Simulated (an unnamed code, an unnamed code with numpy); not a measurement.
# Electron–phonon renormalisation of the gap of C (Diamond), part 2 of 2

How does the gap of C (Diamond) change when the atoms vibrate?

unnamed code; DFT PBE, scalar-relativistic, plane waves, PAW.

So far, gap on the ground-state mesh (eV): step 2 (run at the given cell) 4.16; step 6 (frozen phonon, amplitude 0.11409 amu½ Å) 3.40; step 9 (phonons) 4.16. Also highest frequency (cm⁻¹): step 9 1317.

## Step 11: Displaced supercell, sign 1

All modes are displaced at once by their r.m.s. amplitudes at 0 K with random signs.

Contents of input.yaml:

```yaml
crystal:
  lattice:
    - [0.0, 5.35011, 5.35011]
    - [5.35011, 0.0, 5.35011]
    - [5.35011, 5.35011, 0.0]
  atoms:
    - { symbol: C, position: [0.1618690081, 0.1599181621, 0.1769445742] }
    - { symbol: C, position: [0.5051103579, 0.1682098959, 0.1611788046] }
    - { symbol: C, position: [0.8310185453, 0.1745162837, 0.1625355368] }
    - { symbol: C, position: [0.1741623982, 0.4958681604, 0.1696927959] }
    - { symbol: C, position: [0.4999780127, 0.5039127834, 0.1667346883] }
    - { symbol: C, position: [0.8297349874, 0.5042190217, 0.1697851516] }
    - { symbol: C, position: [0.1659695729, 0.830847324, 0.1754827403] }
    - { symbol: C, position: [0.505585441, 0.8258763746, 0.1674514605] }
[... 42 atom lines left out ...]
    - { symbol: C, position: [0.916501482, 0.579529124, 0.9173248831] }
    - { symbol: C, position: [0.2554738964, 0.9021108849, 0.9196209533] }
    - { symbol: C, position: [0.5732337585, 0.9277996928, 0.9061042746] }
    - { symbol: C, position: [0.9228444741, 0.9163180862, 0.9150701679] }
kpoints:
  mp_grid: { grid: [2, 2, 2] }
hamiltonian:
  xc: pbe
scf:
  occupations: { method: gaussian, width: 0.01 }
  n_extra_bands: 13
output:
  stress: true
  eigenvalues: true
  eigenstates:
    kpoints:
      - [0.0, 0.0, 0.0]
      - [0.0, 0.088699932, 0.088699932]
      - [0.088699932, 0.0, 0.088699932]
      - [0.088699932, 0.088699932, 0.0]
```

On the command line:

```
$ dft run input.yaml --threads 8 --pin off --max-ram 16384MiB --backend cpu --events-out ev --progress --plain --runs-dir out
```

The job ended after 7.5 s (8 threads of Arm Neoverse V2, shared host; peak memory 1.8 GiB; 57 s of CPU time).

This step gave:

```yaml
free_energy: -13538.4530 eV
pressure: 5.095 GPa
energy_per_atom: -250.7121 eV
```

From the run's Fermi level; bands 1 to 108 are filled. Levels at the listed points:

| k1 | k2 | k3 | band 106 (eV) | band 107 (eV) | band 108 (eV) | band 109 (eV) | band 110 (eV) | band 111 (eV) |
| --- | --- | --- | --- | --- | --- | --- | --- | --- |
| 0 | 0 | 0 | -2.178 | -1.92 | -1.69 | 1.69 | 1.724 | 1.893 |
| 0 | 0.0887 | 0.0887 | -2.304 | -1.997 | -1.836 | 1.756 | 1.82 | 2.017 |
| 0.0887 | 0 | 0.0887 | -2.282 | -2.057 | -1.798 | 1.755 | 1.823 | 1.982 |
| 0.0887 | 0.0887 | 0 | -2.282 | -2.058 | -1.799 | 1.796 | 1.828 | 1.974 |

The run ends at a pressure of 5.09 GPa.

## Step 12: Displaced supercell, sign -1

The mirror configuration, which cancels the odd orders.

Contents of input.yaml:

```yaml
crystal:
  lattice:
    - [0.0, 5.35011, 5.35011]
    - [5.35011, 0.0, 5.35011]
    - [5.35011, 5.35011, 0.0]
  atoms:
    - { symbol: C, position: [0.1714643252, 0.1734151713, 0.1563887591] }
    - { symbol: C, position: [0.4948896421, 0.1651234374, 0.1721545288] }
    - { symbol: C, position: [0.8356481214, 0.1588170497, 0.1707977965] }
    - { symbol: C, position: [0.1591709352, 0.5041318396, 0.1636405375] }
    - { symbol: C, position: [0.5000219873, 0.4960872166, 0.1665986451] }
    - { symbol: C, position: [0.8369316793, 0.4957809783, 0.1635481818] }
    - { symbol: C, position: [0.1673637604, 0.8358193427, 0.157850593] }
    - { symbol: C, position: [0.494414559, 0.840790292, 0.1658818728] }
[... 42 atom lines left out ...]
    - { symbol: C, position: [0.9168318514, 0.5871375427, 0.9160084502] }
    - { symbol: C, position: [0.2445261036, 0.9312224484, 0.91371238] }
    - { symbol: C, position: [0.5934329082, 0.9055336405, 0.9272290587] }
    - { symbol: C, position: [0.9104888592, 0.9170152471, 0.9182631654] }
kpoints:
  mp_grid: { grid: [2, 2, 2] }
hamiltonian:
  xc: pbe
scf:
  occupations: { method: gaussian, width: 0.01 }
  n_extra_bands: 13
output:
  stress: true
  eigenvalues: true
  eigenstates:
    kpoints:
      - [0.0, 0.0, 0.0]
      - [0.0, 0.088699932, 0.088699932]
      - [0.088699932, 0.0, 0.088699932]
      - [0.088699932, 0.088699932, 0.0]
```

Elapsed: 7.7 s, on 8 threads; peak memory 1.8 GiB.

Numbers from this step:

- free energy: -13538.6111 eV
- pressure: 4.922 GPa
- energy per atom: -250.7150 eV

The run ends at a pressure of 4.92 GPa.

## Step 13: The gap's renormalisation

Each thermal configuration displaces all atoms of the supercell along all modes at once, with r.m.s. amplitudes and random signs, and is paired with its mirror image. A pair's edges are averaged and taken against the cell at rest. The pairs give the spread. Only the first pair of displaced runs is shown.

This step: DFT PBE, scalar-relativistic, plane waves, PAW (unnamed code with numpy post-processing).

Numbers from this step:

- gap at rest: 4.135 eV
- modes left out: 0
- atoms: 54
- zero point renormalisation: -478.4 meV

Fixed cell; edges from the mean electrostatic potential; means over the degenerate sets; no Froehlich term for waves longer than the supercell. Renormalisation, by row:

| T (K) | pairs of lines | gap shift (meV) | standard error (meV) | valence edge (meV) | conduction edge (meV) | potential energy (meV/atom) | harmonic value (meV/atom) | pressure change (GPa) |
| --- | --- | --- | --- | --- | --- | --- | --- | --- |
| 0 | 4 | -478.4 | 4.8 | 110.8 | -367.6 | 89.59 | 89.48 | 3.23 |
| 300 | 4 | -481.8 | 4.8 | 110.6 | -371.1 | 92.12 | 92.04 | 3.27 |
| 600 | 4 | -531.8 | 5.5 | 119.8 | -412 | 109.8 | 109.8 | 3.74 |

Electron-phonon part at fixed cell. Gap against temperature:

| temperature (K) | gap (eV) |
| --- | --- |
| 0 | 3.66 |
| 300 | 3.65 |
| 600 | 3.60 |

## Step 14: Another volume, V/V0 0.985

A slightly different volume, for the modes' and the gap's change with it.

This step: DFT PBE, scalar-relativistic, plane waves, PAW (unnamed code).

System of this step: C (Diamond). The structure is cubic, space group Fd-3m (No. 227). Conventional cell: a = 3.549 Å, b = 3.549 Å, c = 3.549 Å, α = 90.00°, β = 90.00°, γ = 90.00°. Nearest to C lie 4 C at 1.54 Å.

Contents of input.yaml:

```yaml
crystal:
  lattice:
    - [0.0, 1.7744081905, 1.7744081905]
    - [1.7744081905, 0.0, 1.7744081905]
    - [1.7744081905, 1.7744081905, 0.0]
  atoms:
    - { symbol: C, position: [0.5, 0.5, 0.5] }
    - { symbol: C, position: [0.75, 0.75, 0.75] }
kpoints:
  mp_grid: { grid: [12, 12, 12] }
hamiltonian:
  xc: pbe
scf:
  occupations: { method: fixed }
output:
  forces: true
  stress: true
  eigenvalues: true
```

It took 0.19 s on 8 threads; peak memory 0.24 GiB.

Numbers from this step:

| Item | Value |
| --- | --- |
| free energy | -501.6100 eV |
| pressure | 8.600 GPa |
| energy per atom | -250.8050 eV |
| volume per atom | 5.587 Å³/atom |
| gap on the ground-state mesh | 4.195 eV |
| direct gap on the ground-state mesh | 5.636 eV |

Between step 2 and this run (occupations fixed and V/V0 0.985) the value for the gap on the ground-state mesh moves from 4.16 eV to 4.20 eV.

## Step 15: Band edges at this volume, V/V0 0.985

input.yaml, the sections that differ from step 14:

```yaml
scf:
  occupations: { method: gaussian, width: 0.01 }
  n_extra_bands: 8
output:
  eigenvalues: true
  eigenstates: { kpoints: [[0.0, 0.0, 0.0], [0.0, 0.362899977, 0.362899977]] }
checkpoint:
  read: start.run
  write: ck
  compress: false
  write_wavefunctions: false
  write_every: 100000
# crystal, kpoints, hamiltonian: as in step 14
```

The job ended after 0.26 s (8 threads; peak memory 0.24 GiB; 0.83 s of CPU time).

From the run's Fermi level; bands 1 to 4 are filled. Levels at the listed points:

| k1 | k2 | k3 | band 2 (eV) | band 3 (eV) | band 4 (eV) | band 5 (eV) | band 6 (eV) | band 7 (eV) |
| --- | --- | --- | --- | --- | --- | --- | --- | --- |
| 0 | 0 | 0 | -2.098 | -2.098 | -2.098 | 3.538 | 3.538 | 3.538 |
| 0 | 0.3629 | 0.3629 | -10.33 | -7.814 | -7.814 | 2.072 | 4.957 | 12.91 |

## Step 16: Phonons, V/V0 0.985

input.yaml, the sections that differ from step 15:

```yaml
scf:
  occupations: { method: fixed }
output:
  eigenvalues: true
phonons:
  method: dfpt
  qmesh: [3, 3, 3]
  temperatures: { t_max: 1000, t_step: 50 }
  qpath:
    path:
      - [[0.0, 0.0, 0.0], [0.5, 0.0, 0.5], [0.625, 0.25, 0.625]]
      - [[0.375, 0.375, 0.75], [0.0, 0.0, 0.0], [0.5, 0.5, 0.5], [0.5, 0.25, 0.75], [0.5, 0.0, 0.5]]
    npoints: 10
# crystal, kpoints, hamiltonian: as in step 15
# checkpoint: removed
```

Wall time 3.6 s (8 threads); peak memory 0.5 GiB; 23 s of CPU time.

## Step 17: Another volume, V/V0 1.015

input.yaml, the sections that differ from step 16:

```yaml
crystal:
  lattice:
    - [0.0, 1.7922426336, 1.7922426336]
    - [1.7922426336, 0.0, 1.7922426336]
    - [1.7922426336, 1.7922426336, 0.0]
  atoms:
    - { symbol: C, position: [0.5, 0.5, 0.5] }
    - { symbol: C, position: [0.75, 0.75, 0.75] }
output:
  forces: true
  stress: true
  eigenvalues: true
# kpoints, hamiltonian, scf: as in step 16
# phonons: removed
```

Wall time 0.2 s (8 threads); peak memory 0.24 GiB; 0.66 s of CPU time.

This step gave:

```yaml
free_energy: -501.6140 eV
pressure: -4.585 GPa
energy_per_atom: -250.8070 eV
volume_per_atom: 5.757 Å³/atom
gap_on_the_ground_state_mesh: 4.126 eV
direct_gap_on_the_ground_state_mesh: 5.552 eV
```

For the gap on the ground-state mesh, step 14 gave 4.20 eV; this run, with V/V0 1.015, gives 4.13 eV.

## Step 18: Band edges at this volume, V/V0 1.015

input.yaml, the sections that differ from step 17:

```yaml
scf:
  occupations: { method: gaussian, width: 0.01 }
  n_extra_bands: 8
output:
  eigenvalues: true
  eigenstates: { kpoints: [[0.0, 0.0, 0.0], [0.0, 0.362899977, 0.362899977]] }
checkpoint:
  read: start.run
  write: ck
  compress: false
  write_wavefunctions: false
  write_every: 100000
# crystal, kpoints, hamiltonian: as in step 17
```

Elapsed: 0.26 s, on 8 threads; peak memory 0.23 GiB; 0.84 s of CPU time.

From the run's Fermi level; bands 1 to 4 are filled. Levels at the listed points:

| k1 | k2 | k3 | band 2 (eV) | band 3 (eV) | band 4 (eV) | band 5 (eV) | band 6 (eV) | band 7 (eV) |
| --- | --- | --- | --- | --- | --- | --- | --- | --- |
| 0 | 0 | 0 | -2.063 | -2.063 | -2.063 | 3.49 | 3.49 | 3.49 |
| 0 | 0.3629 | 0.3629 | -10.19 | -7.615 | -7.615 | 2.039 | 4.898 | 12.57 |

## Step 19: Phonons, V/V0 1.015

input.yaml, the sections that differ from step 18:

```yaml
scf:
  occupations: { method: fixed }
output:
  eigenvalues: true
phonons:
  method: dfpt
  qmesh: [3, 3, 3]
  temperatures: { t_max: 1000, t_step: 50 }
  qpath:
    path:
      - [[0.0, 0.0, 0.0], [0.5, 0.0, 0.5], [0.625, 0.25, 0.625]]
      - [[0.375, 0.375, 0.75], [0.0, 0.0, 0.0], [0.5, 0.5, 0.5], [0.5, 0.25, 0.75], [0.5, 0.0, 0.5]]
    npoints: 10
# crystal, kpoints, hamiltonian: as in step 18
# checkpoint: removed
```

Run time: 3.7 s. Hardware: 8 threads; peak memory 0.5 GiB.

No LO-TO term. The phonon branches at the labelled points (cm⁻¹):

| point | branch 1 | branch 2 | branch 3 | branch 4 | branch 5 | branch 6 |
| --- | --- | --- | --- | --- | --- | --- |
| Γ | 0 | 0 | 0 | 1276 | 1276 | 1276 |
| halfway | 517 | 517 | 741 | 1185 | 1185 | 1298 |
| X | 793 | 793 | 1016 | 1016 | 1176 | 1176 |
| halfway | 783 | 843 | 1002 | 1024 | 1141 | 1187 |
| U | 750 | 961 | 972 | 1044 | 1051 | 1204 |
| jump to K | 750 | 961 | 972 | 1044 | 1051 | 1204 |
| halfway | 479 | 568 | 748 | 1198 | 1218 | 1260 |
| Γ | 0 | 0 | 0 | 1276 | 1276 | 1276 |
| halfway | 397 | 397 | 684 | 1225 | 1225 | 1284 |
| L | 555 | 555 | 1000 | 1168 | 1168 | 1255 |
| halfway | 669 | 774 | 984 | 1097 | 1178 | 1183 |
| W | 877 | 877 | 995 | 995 | 1134 | 1134 |
| halfway | 831 | 831 | 1009 | 1009 | 1156 | 1156 |
| X | 793 | 793 | 1016 | 1016 | 1176 | 1176 |

For the highest frequency, step 9 gave 1317 cm⁻¹; this run, with V/V0 1.015, gives 1298 cm⁻¹.

## Step 20: Thermal expansion and the gap

Mode Grüneisen parameters and the bulk modulus give the expansion, and the volume potential turns it into a shift of the gap.

This step: DFT PBE, scalar-relativistic, plane waves, PAW (unnamed code with numpy post-processing).

Numbers from this step:

```
bulk modulus                            : 439.5 GPa
mean Grüneisen                          : 0.915
volume deformation potential of the gap : -2.259 eV
```

Modes matched by rank; isotropic. Lattice part, by row:

| T (K) | dV/V from the static cell (%) | volume expansion (1e-6/K) | gap shift (meV) |
| --- | --- | --- | --- |
| 0 | 1.124 | - | -25.4 |
| 100 | 1.125 | 0.105 | -25.4 |
| 200 | 1.129 | 1.06 | -25.5 |
| 300 | 1.15 | 3.21 | -26 |
| 400 | 1.195 | 5.66 | -27 |
| 600 | 1.348 | 9.35 | -30.4 |
| 800 | 1.558 | 11.4 | -35.2 |

## Step 21: Outcome

```json
{"zero-point shift from zone-centre modes alone": "-132 meV", "gap shift at 0 K, 3×3×3 cells (54 atoms)": "-478 meV ± 5", "gap shift at 300 K, 3×3×3 cells (54 atoms)": "-482 meV ± 5", "gap shift at 600 K, 3×3×3 cells (54 atoms)": "-532 meV ± 6", "shift by zero-point expansion": "-25 meV", "further shift by expansion from 0 to 300 K": "-1 meV"}
```

What this shows: Zero-point motion shifts the gap of C (Diamond) by about -478 meV in a supercell of 54 atoms. From 0 to 600 K the vibrations narrow the gap by 53 meV at fixed cell. The method is adiabatic and samples the harmonic distribution with a few configurations. The expansion comes from force constants on a 3×3×3 mesh. Among zone-centre modes the one at 1295 cm⁻¹ moves the gap most. Zone-centre modes alone weigh one wavevector as if it stood for the whole zone. The cell is held at the given size, where this functional leaves a pressure of 1.8 GPa; gaps, masses and elastic constants belong to that cell. Without spin–orbit coupling the valence top is threefold; the coupling would split off one band and change the heavy-hole masses.

Calculation against experiment:

| quantity | measured | PBE, the unnamed code with numpy | PBE |
| --- | --- | --- | --- |
| bulk modulus (GPa) | 443 | 440 (-0.8 %) | - |
| Raman mode, first-order diamond Raman … (cm⁻¹) | 1332.9 | - | 1295 (-2.8 %) |

Measured values from arxiv:1701.05631 (2017) and pmc:7655941 (2020).

**Verdict.** The bulk modulus is off by -0.8 %: good agreement. The Raman mode is off by -2.8 %: good agreement. The grades are ours: good and fair within 5 and 12 % for the bulk modulus and 3 and 7 % for the Raman mode. 1 further measured lines are left out: they lack a usable label, or no computed mode of their label or degeneracy could be paired (by label, or within 15 % without labels). Zero-point motion and thermal motion are not in the computed bulk modulus and Raman mode. No cell relaxation is part of this session.

[Launcher and loader lines and one remark on files are left out of these logs.]

[Logs are printed without paths, hosts, clocks, repeated set-up lines and the standing remarks that a program may print on its own settings, such as how far it seeks lower states.]

[Hosts, paths, dates, database ids (printed as entryN), source tags and the programs' standing remarks are cut or masked in the printed files.]
